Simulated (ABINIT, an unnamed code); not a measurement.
# Ca2Ge (Fm-3m): one start, several treatments of the self-energy, part 2 of 2

How much does the gap of Ca2Ge (Fm-3m) depend on the approximation to the self-energy?

ABINIT 10.8.3.22 (patched build); LDA and many-body steps on it, plane waves. Known limits of the many-body steps: not at the basis limit; exchange with frozen shells missing; mesh may overstate the screening; no spin-orbit coupling; coarse k mesh.

So far. Step 5 (G0W0, Hybertsen-Louie plasmon pole): Against G0W0 in ABINIT (2×2×2 mesh, 78 bands, screening to 114.3 eV, Godby-Needs plasmon pole), the gap moves by −0.083 eV. Step 6 (G0W0, Engel-Farid plasmon pole): Against G0W0 in ABINIT (2×2×2 mesh, 78 bands, screening to 114.3 eV, Godby-Needs plasmon pole), the gap moves by +0.014 eV.

## Step 7: One-shot COHSEX

This step: one-shot COHSEX on LDA, plane waves, norm-conserving pseudopotentials.

Input file run.abi:

```
acell 3*1.0 Angstrom
rprim 
  -0.000000000000 3.593705330000 3.593705330000
  3.593705330000 -0.000000000000 3.593705330000
  3.593705330000 3.593705330000 -0.000000000000
ntypat 2
znucl 20 32
natom 3
typat 1 1 2
xred 
  0.750000000000 0.750000000000 0.750000000000
  0.250000000000 0.250000000000 0.250000000000
  0.000000000000 0.000000000000 0.000000000000
pp_dirpath "pseudos"
pseudos "Ca.upf, Ge.upf"
ecut 35
ngkpt 2 2 2
nshiftk 1
shiftk 0 0 0
kptopt 1
chksymbreak 0
istwfk *1
occopt 1
irdwfk 1
optdriver 4
nband 78
gwcalctyp 7
ecutsigx 35
symsigma 1
nkptgw 2
kptgw 
  0.5000000000 0.5000000000 0.0000000000
  0.0000000000 0.0000000000 0.0000000000
bdgw 
  16 19
  15 20
ecuteps 4.2
irdscr 1
indata_prefix "in"
outdata_prefix "out"
tmpdata_prefix "tmp"
```

On the command line:

```
$ abinit run.abi > log
```

Numbers of over 12 decimals in the logs are rounded to 6 here.

The log of the run:

```text
.Version 10.8.3.22 of ABINIT. v10.8.2 released Aug 2026.

 Symmetries : space group Fm -3 m (#225); Bravais cF (face-center cubic)
[... echo of the input left out ...]
== DATASET  1 ==================================================================
-   mpi_nproc: 1, omp_nthreads: -1 (-1 if OMP is not activated)

--- !DatasetInfo
iteration_state: {dtset: 1, }
dimensions: {natom: 3, nkpt: 3, mband: 78, nsppol: 1, nspinor: 1, nspden: 1, mpw: 6230, }
cutoff_energies: {ecut:  35.0, pawecutdg:  -1.0, }
[...]
Band     E0 <VxcDFT>   SigX SigC(E0)      Z dSigC/dE  Sig(E)    E-E0       E
[...]
19   5.251 -11.827  -5.754  -6.187   1.000   0.000 -11.941  -0.114   5.137
       20   5.251 -11.827  -5.754  -6.187   1.000   0.000 -11.941  -0.114   5.137

== END DATASET(S) ==============================================================
================================================================================

 -outvars: echo values of variables after computation  --------
           etotal      0.0000000000E+00
            nband          78
             nkpt           3
          spgroup         225
 [... the other variables as echoed above ...]

 Calculation completed.
```

This step gave:

```
quasiparticle gap on the points computed              : 1.72 eV
starting gap on the mesh                              : 0.5483 eV
k of the valence top                                  : 0.5, 0.5, 0
k of the conduction bottom                            : 0.5, 0.5, 0
least direct quasiparticle gap on the computed points : 1.72 eV
```

Against G0W0 in ABINIT (2×2×2 mesh, 78 bands, screening to 114.3 eV, Godby-Needs plasmon pole), the gap moves by +0.521 eV.

## Step 8: One-shot Hartree-Fock

This step: one-shot Hartree-Fock on LDA, plane waves, norm-conserving pseudopotentials.

Edit run.abi of step 7 so:

```diff
@@ -25,4 +25,4 @@
 optdriver 4
-nband 78
-gwcalctyp 7
+nband 21
+gwcalctyp 5
 ecutsigx 35
@@ -36,4 +36,4 @@
   15 20
-ecuteps 4.2
-irdscr 1
+ixc_sigma 40
+fftgw 31
 indata_prefix "in"
```

On the command line:

```
$ abinit run.abi > log
```

The log of the run:

```text
.Version 10.8.3.22 of ABINIT. v10.8.2 released Aug 2026.

 Symmetries : space group Fm -3 m (#225); Bravais cF (face-center cubic)
[... echo of the input left out ...]
== DATASET  1 ==================================================================
-   mpi_nproc: 1, omp_nthreads: -1 (-1 if OMP is not activated)

--- !DatasetInfo
iteration_state: {dtset: 1, }
dimensions: {natom: 3, nkpt: 3, mband: 21, nsppol: 1, nspinor: 1, nspden: 1, mpw: 6230, }
cutoff_energies: {ecut:  35.0, pawecutdg:  -1.0, }
[...]
Band     E0 <VxcDFT>   SigX SigC(E0)      Z dSigC/dE  Sig(E)    E-E0       E
[...]
19   5.251 -11.827  -5.754   0.000   1.000   0.000  -5.754   6.073  11.324
       20   5.251 -11.827  -5.754   0.000   1.000   0.000  -5.754   6.073  11.324

== END DATASET(S) ==============================================================
================================================================================

 -outvars: echo values of variables after computation  --------
           etotal      0.0000000000E+00
            nband          21
             nkpt           3
          spgroup         225
 [... the other variables as echoed above ...]

 Calculation completed.
```

This step gave:

| Property | Result |
| --- | --- |
| quasiparticle gap on the points computed | 6.263 eV |
| starting gap on the mesh | 0.5483 eV |
| k of the valence top | 0, 0, 0 |
| k of the conduction bottom | 0.5, 0.5, 0 |
| least direct quasiparticle gap on the computed points | 6.488 eV |

Against G0W0 in ABINIT (2×2×2 mesh, 78 bands, screening to 114.3 eV, Godby-Needs plasmon pole), the gap moves by +5.064 eV.

## Step 9: The runs together

```
                               run   mesh  bands  screening cutoff (eV)  DFT gap (eV)  gap on the mesh (eV)  direct (eV)  ε∞ used
    G0W0, Godby-Needs plasmon pole  2×2×2     78                  114.3         0.548                 1.199        1.199    63.31
G0W0, Hybertsen-Louie plasmon pole  2×2×2     78                  114.3         0.548                 1.116        1.116    63.31
    G0W0, Engel-Farid plasmon pole  2×2×2     78                  114.3         0.548                 1.213        1.213    63.31
                   one-shot COHSEX  2×2×2     78                  114.3         0.548                 1.720        1.720    63.31
             one-shot Hartree-Fock  2×2×2      -                      -         0.548                 6.263        6.488        -
```

## Step 10: Outcome

```yaml
g0w0_godby_needs_plasmon_pole: 1.199 eV
g0w0_hybertsen_louie_plasmon_pole: 1.116 eV
g0w0_engel_farid_plasmon_pole: 1.213 eV
one_shot_cohsex: 1.720 eV
one_shot_hartree_fock: 6.263 eV
known_limits: not at the basis limit; exchange with frozen shells missing; mesh may overstate the screening; no spin-orbit coupling; coarse k mesh
```

**Reading.** G0W0, Hybertsen-Louie plasmon pole: −0.083 eV against G0W0, Godby-Needs plasmon pole. G0W0, Engel-Farid plasmon pole: +0.014 eV against G0W0, Godby-Needs plasmon pole. One-shot COHSEX: +0.521 eV against G0W0, Godby-Needs plasmon pole. One-shot Hartree-Fock: +5.064 eV against G0W0, Godby-Needs plasmon pole. Bare exchange alone opens the gap to 6.26 eV; against G0W0, correlation takes back 5.06 eV. Static COHSEX lies above G0W0: it lacks the factor Z and overstates the Coulomb hole of the filled states. Bands and cutoff are finite, so the gap is not at the basis limit. The miss can reach some tenths of an eV and take either sign; the mesh is an error of its own. In the G0W0 runs levels were corrected at 2 k points alone, so a gap called «on the mesh» is the least over those, and an edge elsewhere would be missed. The 2×2×2 mesh is coarse for this cell, which bears on the long-range parts of exchange and screening. The norm-conserving file of at least one element keeps a d shell over frozen s and p shells of the same row. Exchange with those shells is missing from the self-energy, an error of 0.3 to 0.9 eV in cases checked, whose sign depends on which edge lies on those atoms. For the LDA start: The RPA ε∞ on this mesh reaches over 25; with a narrow direct gap a coarse mesh can overstate it, and the correction is then too small. The many-body steps are scalar-relativistic: spin-orbit coupling is not in them.

[Paths, hosts, dates, memory and timing lines, banners, echoed tables and standing remarks are left out of the program output.]

[Logs are printed without paths, hosts, clocks, repeated set-up lines and the standing remarks that a program may print on its own settings, such as how far it seeks lower states.]

[Runs of the session that timed out or met a known fault of the program may be left out.]

[Hosts, paths, dates, database ids (printed as entryN), source tags and the programs' standing remarks are cut or masked in the printed files.]

[G0W0 gaps are taken among the corrected bands and points alone; a level outside them can change the order at an edge.]

[Where the unnamed code stands beside ABINIT at settings called matched, ABINIT's density can come from a denser mesh and the files from another edition; pairs whose starting gaps differed by over 0.03 eV were left out, so agreement reads better than it is.]
